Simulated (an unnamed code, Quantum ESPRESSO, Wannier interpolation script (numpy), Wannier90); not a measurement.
# BePd: intrinsic spin Hall effect

Aim: the intrinsic spin Hall conductivity of BePd and its change with filling.

Calculated with the unnamed code; PBE, plane waves, spinors with spin–orbit coupling; Wannier interpolation.

Report form: the programs' logs are mostly left out.

## Step 1: Set-up

It takes space group Pm-3m (No. 221, cubic). The conventional cell has a = 2.813 Å, b = 2.813 Å, c = 2.813 Å, α = 90.00°, β = 90.00°, γ = 90.00°. Be has 8 Pd at 2.44 Å nearest. Pd has 8 Be at 2.44 Å nearest. Farther neighbours are not listed.

The cell is taken from the Crystallography Open Database. 

## Step 2: SCF on spinors

A spin Hall current needs spin–orbit coupling here, so the states are spinors from the start. The run fixes the density and the energy scale for the windows of the Wannier step. A path through the zone is solved too, as a test for the model.

input.yaml reads:

```yaml
crystal:
  lattice:
    - [2.813, 0.0, 0.0]
    - [0.0, 2.813, 0.0]
    - [0.0, 0.0, 2.813]
  atoms:
    - { symbol: Be, position: [0.0, 0.0, 0.0] }
    - { symbol: Pd, position: [0.5, 0.5, 0.5] }
kpoints:
  mp_grid: { grid: [7, 7, 7], shift: [0.5, 0.5, 0.5] }
  band_path:
    path:
      - [0.0, 0.0, 0.0]
      - [0.0, 0.5, 0.0]
      - [0.5, 0.5, 0.0]
      - [0.0, 0.0, 0.0]
      - [0.5, 0.5, 0.5]
      - [0.0, 0.5, 0.0]
    npoints: 15
scf:
  occupations: { method: fermi_dirac, width: 0.05 }
  n_extra_bands: 16
  max_iter: 120
  mixing: { algorithm: broyden, beta: 0.5 }
hamiltonian:
  xc: pbe
  pseudopotentials: { kind: nc_fr }
magnetization:
  noncollinear: true
  spin_orbit: true
basis:
  ecutwfc: 960.0
output:
  write_bands: true
  eigenvalues: true
checkpoint:
  write: ck
```

Command:

```bash
$ dft run input.yaml --threads 2 --pin off --max-ram 6144MiB --backend cpu --events-out ev --progress --plain --runs-dir out
```

Wall time 15 s (2 threads of Arm Neoverse V1, shared host); peak memory 0.44 GiB; 31 s of CPU time.

This step gave:

- Fermi energy: 17.16 eV

The run, held to time reversal, converged; its Fermi energy lies at 17.16 eV on this program's zero.

The cutoff lies under the one recommended for these potentials, to save time; total energies need not be converged at it.

## Step 3: The Wannier set

Hall sums need up to millions of k-points, far too many to solve directly. Wannier functions carry the Hamiltonian from a coarse mesh to any point. States in the frozen window are kept exactly on the mesh, and the wide outer window gives the s and p orbitals states to project on.

Trial orbitals: Be 2s, Be 2p, Pd 5s, Pd 5p and Pd 4d (26 spinor functions). The windows are counted from the Fermi energy of the run before: outer to 48.0 eV above it, frozen to 3.0 eV.

input.yaml, the sections that differ from step 2:

```yaml
kpoints:
  mp_grid: { grid: [7, 7, 7], shift: [0.5, 0.5, 0.5] }
checkpoint:
  read: ck
  post_process_only: true
output:
  wannier:
    kmesh: [5, 5, 5]
    projections:
      - { species: Be, l: s, shell: 2 }
      - { species: Be, l: p, shell: 2 }
      - { species: Pd, l: s, shell: 5 }
      - { species: Pd, l: p, shell: 5 }
      - { species: Pd, l: d, shell: 4 }
    seedname: w
    disentanglement:
      window: [7.36, 65.16]
      frozen_window: [7.36, 20.16]
      conv_tol: 1.0e-07
      mix: 0.5
    minimise: true
    conv_tol: 1.0e-05
    max_iter: 1500
    write_tb: true
# crystal, scf, hamiltonian, magnetization, basis: as in step 2
```

It took 38 s on 2 threads; peak memory 0.91 GiB.

This step gave:

- gauge-invariant spread: 16.44 Å²
- total spread: 21.21 Å²
- line searches of the spread: 74
- subspace iterations: 124
- mean miss of frozen states between mesh points: 0.01127 eV

The run warns that some states missed the solver's threshold; the test on the path below shows whether that reached the model.

## Step 4: Interpolation on dense meshes

The spin Berry curvature peaks sharply where spin–orbit coupling splits states near the Fermi energy, so the sum is repeated on finer meshes, and a temperature smooths the occupation step.

A script picks the subspace from the projections, lowers the spread by a short descent, and takes spin and orbital operators from the orthonormalised projections. Pairs of states closer than 0.02 eV are damped in the spin and orbital sums (the key broadening serves the optics alone). Meshes are rounded to multiples of the Wannier mesh, and the results are averaged over the point group, which imposes its zeros and equalities. The tops of the windows are set anew from the energies on the Wannier mesh. 

berry.in reads:

```
seed = w
model = projections
fermi_energy = 17.16049
temperature = 100
threads = 2
electrons = 12
meshes = 35 35 35  75 75 75  110 110 110
reduce_mesh = true
outer_window = 7.36 64.20
frozen_window = 7.36 20.16
subspace_iterations = 15
spread_steps = 150
start = atomic
broadening = 0.2
bands_file = bands.tsv
path = 0 0 0  0 0.5 0  0.5 0.5 0  0 0 0  0.5 0.5 0.5  0 0.5 0
check_window = 1.5
```

Command:

```bash
$ python berry.py berry.in
```

Wall time 79 s (2 threads); peak memory 0.39 GiB; 2.5 min of CPU time.

The model misses the run's bands near the Fermi energy by more than 50 meV r.m.s. or 400 meV, so its sums are not taken as properties.

Read from the output:

* least singular value of the projections: 0.05016
* miss along the path near the Fermi energy, r.m.s.: 0.05502 eV
* miss along the path near the Fermi energy, largest: 0.1386 eV

## Step 5: Another try

One choice of the model is changed to see whether the results hang on it: a higher frozen window.

Edit berry.in of step 4 so:

```diff
@@ -6,6 +6,5 @@
 electrons = 12
-meshes = 35 35 35  75 75 75  110 110 110
+meshes = 35 35 35  75 75 75
 reduce_mesh = true
 outer_window = 7.36 64.20
-frozen_window = 7.36 20.16
 subspace_iterations = 15
@@ -14,2 +13,3 @@
 broadening = 0.2
+frozen_window = 7.36 23.16
 bands_file = bands.tsv
```

Command:

```bash
$ python berry.py berry.in
```

Wall time 46 s (2 threads); peak memory 0.37 GiB; 84 s of CPU time.

Read from the output:

| Quantity | Value |
| --- | --- |
| gauge-invariant spread | 17.31 Å² |
| miss along the path near the Fermi energy, r.m.s. | 0.04119 eV |
| miss along the path near the Fermi energy, largest | 0.1274 eV |
| total spread | 28.16 Å² |

On the same mesh the spin Hall value goes from 2.9 to 9 (hbar/e) S/cm; both are small.

## Step 6: A changed input

One choice of the model is changed to see whether the results hang on it: neither subspace iterations nor spread descent (projections alone).

Edit berry.in of step 5 so:

```diff
@@ -9,7 +9,7 @@
 outer_window = 7.36 64.20
-subspace_iterations = 15
-spread_steps = 150
+frozen_window = 7.36 20.16
 start = atomic
 broadening = 0.2
-frozen_window = 7.36 23.16
+spread_steps = 0
+subspace_iterations = 0
 bands_file = bands.tsv
```

Command:

```bash
$ python berry.py berry.in
```

Wall time 41 s (2 threads); peak memory 0.4 GiB.

This step gave:

```yaml
gauge_invariant_spread: 18.58 Å²
miss_along_the_path_near_the_fermi_energy_r_m_s: 0.1231 eV
miss_along_the_path_near_the_fermi_energy_largest: 0.4109 eV
total_spread: 36.48 Å²
```

The miss along the path goes from 55 to 123 meV r.m.s. That is beyond the limits, so its sums don't count.

## Step 7: Summary of results

| Item | Value |
| --- | --- |
| Hall conductivities | none obtained |

**Reading.** No Hall value is taken from this chain: the model missed its limits, as told above.

[Logs and program files are shortened in this print: banners, set-up blocks, solver, clock and traceback lines can be left out without a mark of their own.]

[Logs are printed without paths, hosts, clocks, repeated set-up lines and the standing remarks that a program may print on its own settings, such as how far it seeks lower states.]

[Hosts, paths, dates, database ids (printed as entryN), source tags and the programs' standing remarks are cut or masked in the printed files.]

[Where a cell is said to come from a database of computed structures, the database is the Materials Project.]

[Lattice constants of own cells that a recipe calls measured were typed without a cited source.]

[This study's Quantum ESPRESSO runs used version 7.5.]
